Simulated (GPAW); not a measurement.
# Quasiparticle gap of SrAlSiH (P3m1) in GPAW

Wanted: ground state, empty states, screening and self-energy for SrAlSiH (P3m1).

Program: GPAW 26.7.0. Level of theory: LDA and many-body steps on it, plane waves. Results are calculated unless marked as measured.

Most raw output is cut from this account.

### 1. The starting structure

The structure is trigonal, space group P3m1 (No. 156). The conventional cell has a = 4.229 Å, b = 4.229 Å, c = 4.965 Å, α = 90.00°, β = 90.00°, γ = 120.00°. Nearest to Sr lie 3 H at 2.50 Å and 3 Si at 3.29 Å. Nearest to Al lie 1 H at 1.75 Å and 3 Si at 2.49 Å. Si has 3 Al at 2.49 Å and 3 Sr at 3.29 Å and 3 H at 3.30 Å nearest. Nearest to H lie 1 Al at 1.75 Å and 3 Sr at 2.50 Å. Farther neighbours are not listed.

The cell and positions are those that the Materials Project relaxed with its own functionals (PBE, PBE+U or r2SCAN), kept fixed.

### 2. Ground state

This step: GPAW 26.7.0; DFT, LDA, plane waves, PAW.

The ground-state density comes first.

Contents of run.py:

```python
import json
import numpy as np
from gpaw.mpi import world
from ase import Atoms
from gpaw import GPAW, PW, FermiDirac

atoms = Atoms(['Sr', 'Al', 'Si', 'H'],
    cell=[[4.2293907080, 0.0000000000, 0.0000000000],
      [-2.1146953540, 3.6627597956, 0.0000000000],
      [0.0000000000, 0.0000000000, 4.9647840000]],
    scaled_positions=[[0.0000000000, 0.0000000000, 0.0001850000],
      [0.6666666667, 0.3333333333, 0.4604260000],
      [0.3333333333, 0.6666666667, 0.5547350000],
      [0.6666666667, 0.3333333333, 0.1076540000]],
    pbc=(True, True, True))
calc = GPAW(mode=PW(600),
    xc='LDA',
    kpts={'size': (6, 6, 6), 'gamma': True},
    occupations=FermiDirac(0.001),
    nbands=-8,
    convergence={'density': 1e-6, 'bands': -3},
    maxiter=100,
    txt='gs.txt')
atoms.calc = calc
res = {'energy': atoms.get_potential_energy()}
kpts = calc.get_ibz_k_points()
res['kpts'] = kpts
res['eigenvalues'] = [calc.get_eigenvalues(kpt=k) for k in range(len(kpts))]
res['n_electrons'] = calc.get_number_of_electrons()
calc.write('gs.gpw')

if world.rank == 0:
    with open('result.json', 'w') as f:
        json.dump(res, f, default=lambda x: x.tolist())
```

Launch:

```
$ mpirun -n 4 gpaw python run.py
```

It took 8.3 s on 4 MPI ranks of Arm Neoverse V2, shared host; peak memory 0.71 GiB.

Numbers from this step:

```yaml
total_energy: -17.48 eV
gap: 0.5399 eV
k_of_the_valence_top: 0, 0, 0.5
k_of_the_conduction_bottom: 0.5, 0.5, 0
least_direct_gap: 1.228 eV
```

The gap is indirect, with the least direct gap 0.69 eV higher.

### 3. Empty states on the mesh, 3×3×2 mesh, 101 bands

The sums over transitions need many empty states on a uniform mesh; this step solves for them.

Contents of run.py:

```python
import json
import numpy as np
from gpaw.mpi import world
from gpaw import GPAW

calc = GPAW('gs.gpw').fixed_density(kpts={'size': (3, 3, 2), 'gamma': True},
    nbands=117,
    convergence={'bands': 101},
    txt='nscf.txt')
calc.write('full.gpw', mode='all')
res = {}
kpts = calc.get_ibz_k_points()
res['kpts'] = kpts
res['eigenvalues'] = [calc.get_eigenvalues(kpt=k) for k in range(len(kpts))]
res['n_electrons'] = calc.get_number_of_electrons()

if world.rank == 0:
    with open('result.json', 'w') as f:
        json.dump(res, f, default=lambda x: x.tolist())
```

Launch:

```
$ mpirun -n 4 gpaw python run.py
```

Run time: 14 s. Hardware: 4 MPI ranks; peak memory 0.72 GiB.

This step gave:

```yaml
gap: 0.9054 eV
k_of_the_valence_top: 0, 0, 0.5
k_of_the_conduction_bottom: 0.3333, 0, 0
least_direct_gap: 1.727 eV
k_points_computed: 6
lowest_point_of_the_top_converged_band_above_the_valence_top: 55.8108 eV
```

On this mesh the gap is 0.905 eV. The earlier step found 0.540 eV, so this mesh misses an edge.

### 4. Screening and self-energy, 3×3×2 mesh, 91 bands, screening to 65 eV

Now the one-shot GW correction: screening in the RPA, then the self-energy of the levels asked for.

This step: G0W0 on LDA, plane waves, PAW.

Contents of run.py:

```python
import json
import numpy as np
from gpaw.mpi import world
from gpaw.response.g0w0 import G0W0

gw = G0W0('full.gpw',
    filename='gw',
    kpts=[0, 1, 2, 4],
    bands=(7, 11),
    ecut=65,
    nbands=91,
    integrate_gamma='WS',
    ppa=True)
gw.calculate()
res = {mode: {k: v for k, v in r.items() if k != 'sigma_eskwn'}
       for mode, r in gw.all_results.items()}

if world.rank == 0:
    with open('result.json', 'w') as f:
        json.dump(res, f, default=lambda x: x.tolist())
```

Launch:

```
$ mpirun -n 4 gpaw python run.py
```

The job ended after 11 s (4 MPI ranks; peak memory 1.3 GiB; 42 s of CPU time).

This step gave:

```
G0W0 gap on the mesh                         : 1.464 eV
least direct G0W0 gap on the computed points : 2.175 eV
Z at the valence top                         : 0.7723
Z at the conduction bottom                   : 0.7818
starting gap on the mesh                     : 0.9054 eV
k of the valence top                         : 0, 0, 0.5
k of the conduction bottom                   : 0.3333, 0, 0
```

The gap on the mesh goes from 0.91 eV to 1.46 eV, a correction of +0.56 eV. The start differs from the 0.54 eV found before because the two sample other k points.

Limits: finite bands, cutoff and mesh; no spin-orbit coupling; coarse k mesh. v1 is the top filled band, c1 the lowest empty one. The levels before and after the correction (eV, zero at the valence-band top of each column):

```tsv
	conduction bottom	valence top
Kohn-Sham	0.91	0.00
G0W0	1.46	0.00
```

```tsv
	level	energy (eV)
Kohn-Sham	(0 0 0.5) v2	-0.280
Kohn-Sham	(0 0 0.5) v1	0.000
Kohn-Sham	(0 0 0.5) c1-c2	1.735
Kohn-Sham	(0.333 0 0) v2	-1.326
Kohn-Sham	(0.333 0 0) v1	-0.932
Kohn-Sham	(0.333 0 0) c1	0.905
Kohn-Sham	(0.333 0 0) c2	2.199
G0W0	(0 0 0.5) v2	-0.249
G0W0	(0 0 0.5) v1	0.000
G0W0	(0 0 0.5) c1-c2	2.494
G0W0	(0.333 0 0) v2	-1.350
G0W0	(0.333 0 0) v1	-0.855
G0W0	(0.333 0 0) c1	1.464
G0W0	(0.333 0 0) c2	2.773
```

### 5. Where the time went

Times are wall times on 4 MPI ranks of Arm Neoverse V2, shared host, good to a factor of about two.

```tsv
step	time	share	memory (GiB)
ground state	8.3 s	25 %	0.71
empty states on the mesh	14 s	42 %	0.72
screening and self-energy	11 s	32 %	1.3
```

### 6. Results

| Property | Result |
| --- | --- |
| LDA gap | 0.54 eV, indirect |
| G0W0 gap on the mesh | 1.46 eV |
| G0W0 gap over the zone (rigid shift) | 1.10 eV |
| GW settings | 3×3×2 mesh, 91 bands, screening to 65 eV, Godby-Needs plasmon pole |
| known limits | not at the basis limit; no spin-orbit coupling; coarse k mesh |

What this shows: G0W0 moves the gap on the mesh from 0.91 eV to 1.46 eV (+0.56 eV), with Z of 0.77 and 0.78 at the edges. The mesh misses the band edges by 0.37 eV in all; a rigid shift gives 1.10 eV for the zone. Bands and cutoff are finite, so the gap is not at the basis limit. The miss can reach some tenths of an eV and take either sign; the mesh is an error of its own. These stock PAW sets were not made for GW. A denser mesh or path gives a starting gap of 0.54 eV: the GW mesh misses a band edge, so its gaps are not the fundamental one. The 3×3×2 mesh is coarse for this cell, which bears on the long-range parts of exchange and screening. The many-body steps are scalar-relativistic: spin-orbit coupling is not in them.

[Paths, hosts, dates, memory and timing lines, banners, echoed tables and standing remarks are left out of the program output.]

[Logs are printed without paths, hosts, clocks, repeated set-up lines and the standing remarks that a program may print on its own settings, such as how far it seeks lower states.]

[Runs of the session that timed out or met a known fault of the program may be left out.]

[Hosts, paths, dates, database ids (printed as entryN), source tags and the programs' standing remarks are cut or masked in the printed files.]
